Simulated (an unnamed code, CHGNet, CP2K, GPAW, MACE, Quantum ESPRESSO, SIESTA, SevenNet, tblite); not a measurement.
# GPAW on MgAl2C2 (P-3m1) (90 atoms): settings against a plane-wave reference

Aim: run MgAl2C2 (P-3m1) (90 atoms) in GPAW and see how near its forces come to a plane-wave reference.

Program: GPAW 26.7.0. Level of theory: the method is named at each step. Results are calculated unless marked as measured.

## 1. The structure

The cell holds 90 atoms: 18 Mg, 36 Al and 36 C. Cell: a = 10.131 Å, b = 10.131 Å, c = 11.634 Å, α = 90.0°, β = 90.0°, γ = 120.0°. It derives from MgAl2C2 (P-3m1), repeated 3×3×2. MgAl2C2, space group P-3m1, structure from the Crystallography Open Database, 3 x 3 x 2 conventional cells; every coordinate displaced by a Gaussian of 0.01 Å. Then every atom was moved at random, 0.05 Å r.m.s. a Cartesian component.

The yardstick, on the same geometry:

```
method                                           : Kohn-Sham DFT, PBE, PAW, plane waves (unnamed code); cutoff 420 eV, Γ point, fermi-dirac smearing of 0.05 eV; PAW set soft_2
r.m.s. force component                           : 1.39 eV/Å
longest force                                    : 4.947 eV/Å
pressure                                         : 3.651 GPa
gap (highest filled to lowest empty level) : 1.826 eV
SCF cycles                                       : 8
time                                             : 9.1 s on 4 threads of Arm Neoverse V2, shared host
CPU time                                         : 34 s
```

## 2. PBE, LCAO dzp, h 0.2 Å

Method: Kohn-Sham DFT, PBE, PAW, atomic orbitals (dzp).

Input file run.py:

```python
import numpy as np
from ase.io import read
from gpaw import GPAW, FermiDirac

atoms = read("structure.xyz")
atoms.calc = GPAW(
    mode="lcao",
    basis="dzp",
    h=0.2,
    xc="PBE",
    kpts={"size": (1, 1, 1), "gamma": True},
    occupations=FermiDirac(0.05),
    maxiter=200,
    symmetry={"point_group": False},
    txt="gpaw.txt",
)
energy = atoms.get_potential_energy(force_consistent=True)
forces = atoms.get_forces()
print(f"energy {energy:.6f} eV")
print("forces (eV/A)")
for i, (a, f) in enumerate(zip(atoms, forces)):
    print(f"{i:4d} {a.symbol:2s} {f[0]:10.5f} {f[1]:10.5f} {f[2]:10.5f}")
print(f"Fermi level {atoms.calc.get_fermi_level():.4f} eV")
for k in range(len(atoms.calc.get_ibz_k_points())):
    for s in range(atoms.calc.get_number_of_spins()):
        e = atoms.calc.get_eigenvalues(kpt=k, spin=s)
        n = np.searchsorted(e, atoms.calc.get_fermi_level())
        print(f"k {k} spin {s} levels about the Fermi level:", np.round(e[max(n - 6, 0):n], 4).tolist(), "|", np.round(e[n:n + 6], 4).tolist())
```

Input file structure.xyz:

```xyz
90
Lattice="10.13100 0.00000 0.00000 -5.06550 8.77370 0.00000 0.00000 0.00000 11.63400" Properties=species:S:1:pos:R:3 pbc="T T T"
Mg -5.02766 8.73115 0.01384
Al 0.05896 1.92513 2.14799
Al 1.75352 1.01994 3.69368
C -0.00957 1.89766 4.36054
C 1.61144 1.02266 1.47833
Mg 10.06540 0.05273 5.76779
Al -0.05886 1.97584 7.98372
Al 1.65844 1.00459 9.41796
C 0.00426 1.93267 10.19697
C 1.72723 0.86842 7.37526
Mg 8.44819 2.91313 11.59526
Al -1.65662 4.84256 2.06294
Al -0.01459 3.84499 3.62062
C -1.60637 4.83168 4.32494
C -0.02811 3.85385 1.54907
Mg -1.62066 2.93200 5.86621
Al -1.60546 4.88116 7.99500
Al 0.03070 3.75795 9.42447
C -1.69289 4.95275 9.97569
C -0.02011 3.88052 7.33652
Mg -3.36228 5.91751 0.06608
Al -3.43578 7.89466 2.25141
Al -1.68630 6.81857 3.57920
C -3.34247 7.81640 4.33297
C -1.68858 6.94131 1.51998
Mg -3.32059 5.82547 5.74941
Al -3.33923 7.76692 8.04107
Al -1.76821 6.83866 9.42645
C -3.39601 7.80315 10.21267
C -1.61336 6.78295 7.44529
Mg 3.36273 0.00851 11.61399
Al 3.33062 1.88907 2.16532
Al 5.13753 0.92299 3.64109
C 3.35898 1.96171 4.30563
C 5.05973 0.96441 1.62504
Mg 3.30058 0.10020 5.85981
Al 3.35665 1.90907 7.97325
Al 5.12725 0.98046 9.40167
C 3.27864 1.97242 10.05783
C 5.05284 1.00529 7.38270
Mg 1.66326 2.88260 11.61329
Al 1.62648 4.90090 2.08260
Al 3.33705 3.86955 3.65436
C 1.68620 4.91468 4.30458
C 3.40711 3.93527 1.60247
Mg 1.66802 2.94191 5.79920
Al 1.71903 4.92380 7.95068
Al 3.31547 3.89851 9.46310
C 1.73443 4.79606 10.16951
C 3.36461 3.92816 7.36013
Mg -0.03090 5.85750 11.52441
Al 0.06271 7.76630 2.11436
Al 1.78108 6.78549 3.57350
C 0.07730 7.85632 4.33227
C 1.65444 6.80427 1.50032
Mg 0.06854 5.81670 5.72625
[... 30 atom lines left out ...]
Al 3.37621 7.82711 8.03607
Al 5.05233 6.85437 9.47252
C 3.44667 7.85457 10.00466
C 5.10192 6.85533 7.34745
```

The run is started by

```sh
OMP_NUM_THREADS=1 python run.py > output.txt
```

What it wrote:

```text
energy -461.288576 eV
forces (eV/A)
   0 Mg   -0.24422    0.20461   -0.26002
   1 Al   -1.79470   -0.42423   -1.97268
   2 Al   -1.30391   -0.24521    3.19653
   3 C     0.10635    0.47206   -1.83826
   4 C     1.38161   -0.66261    1.22829
   5 Mg    0.36632   -0.51056    0.49932
   6 Al    1.96195   -0.91300   -4.41651
   7 Al    0.02333   -0.77222    3.29237
   8 C    -0.25991   -0.00570   -1.78811
   9 C    -0.66940    1.39976    0.77609
  10 Mg   -0.17943   -0.17387    0.03820
  11 Al   -0.32869    0.84922   -1.07780
  12 Al    0.33556    0.46343    3.08907
  13 C    -0.81508    0.53891   -1.46352
  14 C     0.27725    0.03570    0.31419
  15 Mg   -0.41016   -0.01771   -0.45207
  16 Al   -0.84247    0.22470   -2.71217
  17 Al    0.25083    2.91324    3.46199
  18 C     0.27781   -1.73889    0.52539
  19 C     0.88441   -0.33430    0.95873
  20 Mg   -0.01627   -0.09701   -0.61887
  21 Al    1.31944   -0.38557   -3.73307
  22 Al    0.80246    0.17542    3.24220
  23 C    -0.22928    0.06426   -1.72655
[...]
82 Al    0.02157   -1.91449    4.71153
  83 C     0.20265    0.10475   -1.86034
  84 C    -0.56806    1.33608    0.62925
  85 Mg    0.83194   -0.20321   -0.38720
  86 Al    0.74160   -0.58194   -4.38629
  87 Al    0.63129   -0.56735    2.35962
  88 C    -1.39892   -0.15728   -0.01165
  89 C    -0.51200   -0.24606    1.40243
Fermi level 8.1581 eV
k 0 spin 0 levels about the Fermi level: [6.7464, 6.7703, 7.0956, 7.1089, 7.2512, 7.2519] | [9.0446, 9.0895, 9.4075, 9.503, 9.5721, 9.6006]
```

gpaw.txt:

```text
Input parameters:
  mode=LCAO(),
  basis={'default': 'dzp'},
  h=0.2,
  kpts=MonkhorstPack(size=(1, 1, 1), gamma=True),
  maxiter=200,
  occupations=Occupations(name='fermi-dirac', width=0.05, fixmagmom=False),
  symmetry=Symmetry(point_group=False),
  xc=XC(name='PBE')
Unit cell  # Å
| periodic |         x |        y |         z |   lengths |     angles |
|----------|-----------|----------|-----------|-----------|------------|
|      yes | 10.131000 | 0.000000 |  0.000000 | 10.131000 |  90.000000 |
|      yes | -5.065500 | 8.773700 |  0.000000 | 10.130997 |  90.000000 |
|      yes |  0.000000 | 0.000000 | 11.634000 | 11.634000 | 120.000010 |
Number of symmetries: 1
Symmetry operations  # r_c * U_cc + t_c -> r_c
|   | kind |            matrix            |
|---|------|------------------------------|
| 0 |  E   |  1, 0, 0,  0, 1, 0,  0, 0, 1 |
BZ-sampling:
  Number of BZ points: 1
  Number of IBZ points: 1
  Monkhorst-Pack size: [1, 1, 1]
  Monkhorst-Pack shift: [0, 0, 0]
[... lines left out ...]
eigensolver:
density mixing:
  MSR1-Mixer
occupation numbers:
  Fermi-Dirac:
    width: 0.0500  # eV
FastPoissonSolver using
    Stencil: 8*3+1=25 point O(h^6) finite-difference Laplacian
xc functional:
  name: PBE with 2 nearest neighbor stencil
interpolation: tri-quintic # 5. degree polynomial
convergence criteria:
- Maximum [total energy] change in last 3 cyles: 0.0005 eV / valence electron
- Maximum integral of absolute [dens]ity change: 0.0001 electrons / valence electron
- Maximum integral of absolute [eigenst]ate change: 4e-08 eV^2 / valence electron
maximum number of iterations: 200
SCF iterations
|iter     |      energy | eigst |  dens |
|---------|-------------|-------|-------|
|iter:   1| -504.663959 |      c|       |
|iter:   2| -493.605076 |      c| -0.76 |
|iter:   3| -461.061363 |      c| -0.81 |
|iter:   4| -462.040582 |      c| -1.44 |
|iter:   5| -461.880846 |      c| -1.70 |
|iter:   6| -461.304294 |      c| -1.80 |
|iter:   7| -461.288870 |      c| -2.65 |
|iter:   8| -461.288838c|      c| -3.38 |
|iter:   9| -461.288580c|      c| -3.61 |
|iter:  10| -461.288575c|      c| -4.06c|
Converged in 10 steps
Energy contributions relative to reference atoms: (reference = -372811.457689)
Energy contributions:
  Kinetic:         671.024759
  Coulomb:        -470.373772
  Zero:              5.326574
  External:          0.000000
  Xc:             -667.266137
  Entropy:          -0.000000
  Spinorbit:         0.000000
  ----------------------------
  Free energy:    -461.288576
  Extrapolated:   -461.288575
dipole moment: (-25.008832, 0.468799, 14.321127)  # |e|*Ang
Fermi level: 8.158
Eigenvalues  # (at kpt = [0.000, 0.000, 0.000])
| band index |      eig [eV] | occ [0-2] |
|------------|---------------|-----------|
|          0 |       -68.373 |     2.000 |
|        ... |               |           |
|        208 |         6.679 |     2.000 |
|        209 |         6.718 |     2.000 |
[...]
|        223 |         9.672 |     0.000 |
|        ... |               |           |
|        263 |        12.466 |     0.000 |
Gap: 1.793 eV
Transition (v -> c):
  (s=0, k=0, n=215, [0.00, 0.00, 0.00]) -> (s=0, k=0, n=216, [0.00, 0.00, 0.00])
No difference between direct/indirect transitions
```

Hardware: 1 thread of Arm Neoverse V2, shared host.

Banners, paths, timers and routine set-up lines are dropped from the logs unmarked, and long logs keep their key lines alone; longer cuts are marked.

Against the reference:

- r.m.s. force component: 1.405 eV/Å
- r.m.s. difference of force components: 96.04 meV/Å
- longest difference of force vectors: 286.2 meV/Å
- force difference over r.m.s. force: 6.91 %
- slope of forces against the reference's: 1.009
- correlation of force components: 0.9977
- gap (highest filled to lowest empty level): 1.793 eV
- gap difference: -0.033 eV

Length of the force difference by element (eV/Å):

```
element  atoms   mean   most
     Al     36  0.098   0.20
      C     36   0.24   0.29
     Mg     18  0.054  0.097
```

Levels nearest the highest filled one (eV from it): -0.51, -0.48, -0.16, -0.14, 0.00, 0.00, 1.79, 1.84, 2.16, 2.25, 2.32, 2.35.

Local excerpt of 9 atoms (numbers count through the whole input) about C50, picked at random; x, y, z are measured from there.

```
atom      x      y      z  distance (Å)  bonds     Fx     Fy  Fz (eV/Å)
 C50   0.00   0.00   0.00          0.00      7  -0.19  -0.50       0.80
Al47  -1.65   1.00   0.59          2.01      4  -0.70  -0.90      -2.08
Al77   1.66   0.95   0.71          2.05      4   0.18   0.56      -4.03
Al48  -0.05  -0.03   2.10          2.10      4   0.75  -0.57       2.43
Al37  -0.01  -2.02   0.61          2.11      4   0.07   1.04      -2.07
Mg86  -0.05   1.96  -1.50          2.47      6   0.83  -0.20      -0.39
Mg76   1.74  -1.00  -1.47          2.49      6  -0.11   0.29      -0.48
Mg46  -1.70  -0.99  -1.56          2.51      6   0.14   0.08       0.20
 C79   1.66   0.94   2.70          3.30      7   0.32  -0.12      -0.06
```

Atoms are counted from 1 here, from 0 in the log.

Forces lie 6.9 % from the reference's.

## 3. PBE, LCAO sz(dzp), h 0.2 Å

Method: Kohn-Sham DFT, PBE, PAW, atomic orbitals (sz(dzp)).

run.py, as its differences from that of step 2:

```diff
@@ -7,3 +7,3 @@
     mode="lcao",
-    basis="dzp",
+    basis="sz(dzp)",
     h=0.2,
```

structure.xyz is that of step 2.

What it wrote:

```text
energy -406.575161 eV
forces (eV/A)
   0 Mg   -0.24984    0.24723   -0.32291
   1 Al   -2.09550   -0.45896   -2.90682
   2 Al   -1.43436   -0.39713    4.10763
   3 C     0.11882    0.43939   -1.30321
   4 C     1.38685   -0.70553    0.69901
   5 Mg    0.37659   -0.56218    0.64359
[...]
87 Al    0.70342   -0.64513    3.58475
  88 C    -1.40509   -0.10774    0.68403
  89 C    -0.56677   -0.29613    0.87587
Fermi level 9.2123 eV
k 0 spin 0 levels about the Fermi level: [7.3616, 7.6065, 8.0709, 8.0888, 8.2314, 8.2475] | [10.1678, 10.2053, 10.8519, 11.0458, 11.1978, 11.219]
```

gpaw.txt:

```text
Input parameters:
  mode=LCAO(),
  basis={'default': 'sz(dzp)'},
  h=0.2,
  kpts=MonkhorstPack(size=(1, 1, 1), gamma=True),
  maxiter=200,
  occupations=Occupations(name='fermi-dirac', width=0.05, fixmagmom=False),
[... lines left out ...]
  Fermi-Dirac:
[... lines left out ...]
convergence criteria:
- Maximum [total energy] change in last 3 cyles: 0.0005 eV / valence electron
[... lines left out ...]
Converged in 10 steps
[... lines left out ...]
  Free energy:    -406.575161
[... lines left out ...]
Fermi level: 9.212
[... lines left out ...]
|        ... |               |           |
|        263 |        14.044 |     0.000 |
Gap: 1.920 eV
Transition (v -> c):
  (s=0, k=0, n=215, [0.00, 0.00, 0.00]) -> (s=0, k=0, n=216, [0.00, 0.00, 0.00])
No difference between direct/indirect transitions
```

Numbers from this run, and their distance from the reference:

```yaml
r_m_s_force_component: 1.771 eV/Å
r_m_s_difference_of_force_components: 562 meV/Å
longest_difference_of_force_vectors: 1784 meV/Å
force_difference_over_r_m_s_force: 40.43 %
slope_of_forces_against_the_reference_s: 1.23
correlation_of_force_components: 0.9653
spacing_of_highest_filled_and_lowest_empty_level: 1.92 eV
gap_difference: 0.0946 eV
```

This is a coarse setting, run to see what it loses.

Against the first run (6.9 %), the force difference from the reference is 40 %, with 432 basis functions against 1278: the smaller basis costs accuracy.

## 4. LDA, LCAO dzp, h 0.2 Å

Method: Kohn-Sham DFT, LDA, PAW, atomic orbitals (dzp).

run.py, as its differences from that of step 3:

```diff
@@ -7,5 +7,5 @@
     mode="lcao",
-    basis="sz(dzp)",
+    basis="dzp",
     h=0.2,
-    xc="PBE",
+    xc="LDA",
     kpts={"size": (1, 1, 1), "gamma": True},
```

structure.xyz is that of step 3.

What it wrote:

```text
energy -518.030895 eV
forces (eV/A)
   0 Mg   -0.21465    0.20861   -0.25507
   1 Al   -1.70479   -0.41025   -1.97900
   2 Al   -1.24685   -0.23637    3.16541
   3 C     0.12130    0.46430   -2.01040
   4 C     1.32369   -0.62069    1.45636
   5 Mg    0.33661   -0.47830    0.47057
   6 Al    1.87178   -0.88094   -4.33878
   7 Al    0.05917   -0.73607    3.23415
   8 C    -0.26433    0.03444   -2.02150
   9 C    -0.60079    1.36442    1.02099
  10 Mg   -0.14861   -0.18601    0.01869
  11 Al   -0.33648    0.78835   -1.07881
  12 Al    0.29994    0.47598    3.03494
  13 C    -0.79484    0.51270   -1.64520
  14 C     0.25400    0.05073    0.56881
  15 Mg   -0.36178   -0.01504   -0.41620
  16 Al   -0.81092    0.25957   -2.62315
  17 Al    0.24093    2.83222    3.38373
  18 C     0.27637   -1.69439    0.25453
  19 C     0.83400   -0.37059    1.19238
  20 Mg   -0.02610   -0.05780   -0.57634
  21 Al    1.28876   -0.39588   -3.65191
  22 Al    0.77208    0.18859    3.16172
  23 C    -0.22842    0.08122   -1.96915
[...]
82 Al    0.02147   -1.84519    4.58184
  83 C     0.22056    0.09518   -2.07764
  84 C    -0.55877    1.30549    0.89807
  85 Mg    0.77282   -0.18289   -0.36409
  86 Al    0.76436   -0.56241   -4.24760
  87 Al    0.59164   -0.53821    2.31231
  88 C    -1.34402   -0.16532   -0.32023
  89 C    -0.50775   -0.22866    1.64552
Fermi level 7.8927 eV
k 0 spin 0 levels about the Fermi level: [6.5048, 6.5291, 6.8652, 6.8791, 7.0232, 7.024] | [8.7426, 8.7849, 9.1481, 9.2429, 9.3181, 9.3414]
```

gpaw.txt:

```text
Input parameters:
  mode=LCAO(),
  basis={'default': 'dzp'},
  h=0.2,
  kpts=MonkhorstPack(size=(1, 1, 1), gamma=True),
  maxiter=200,
  occupations=Occupations(name='fermi-dirac', width=0.05, fixmagmom=False),
  symmetry=Symmetry(point_group=False),
  xc=XC(name='LDA')
Unit cell  # Å
| periodic |         x |        y |         z |   lengths |     angles |
[... lines left out ...]
  Fermi-Dirac:
[... lines left out ...]
convergence criteria:
- Maximum [total energy] change in last 3 cyles: 0.0005 eV / valence electron
[... lines left out ...]
Converged in 11 steps
[... lines left out ...]
  Free energy:    -518.030895
  Extrapolated:   -518.030895
dipole moment: (-25.186338, 0.470275, 14.419550)  # |e|*Ang
Fermi level: 7.893
Eigenvalues  # (at kpt = [0.000, 0.000, 0.000])
| band index |      eig [eV] | occ [0-2] |
|------------|---------------|-----------|
|          0 |       -67.869 |     2.000 |
|        ... |               |           |
|        208 |         6.444 |     2.000 |
|        209 |         6.482 |     2.000 |
[...]
|        223 |         9.416 |     0.000 |
|        ... |               |           |
|        263 |        12.184 |     0.000 |
Gap: 1.719 eV
Transition (v -> c):
  (s=0, k=0, n=215, [0.00, 0.00, 0.00]) -> (s=0, k=0, n=216, [0.00, 0.00, 0.00])
No difference between direct/indirect transitions
```

Compared with the plane-wave run:

* r.m.s. force component: 1.393 eV/Å
* r.m.s. difference of force components: 13.84 meV/Å
* longest difference of force vectors: 51.83 meV/Å
* force difference over r.m.s. force: 0.9954 %
* slope of forces against the reference's: 1.002
* correlation of force components: 1
* gap (highest filled to lowest empty level): 1.719 eV
* gap difference: -0.1071 eV

Against the first run (6.9 %), the force difference from the reference is 1.00 %; another functional landing nearer a PBE reference means that errors partly cancel.

(Continued in part 2 of 2.)

[Also dropped from logs without a mark: logging warnings of Python, and SIESTA's first energy breakdown and zero terms.]

[Logs are printed without paths, hosts, clocks, repeated set-up lines and the standing remarks that a program may print on its own settings, such as how far it seeks lower states.]

[Hosts, paths, dates, database ids (printed as entryN), source tags and the programs' standing remarks are cut or masked in the printed files.]

[This study's Quantum ESPRESSO runs used version 7.5.]
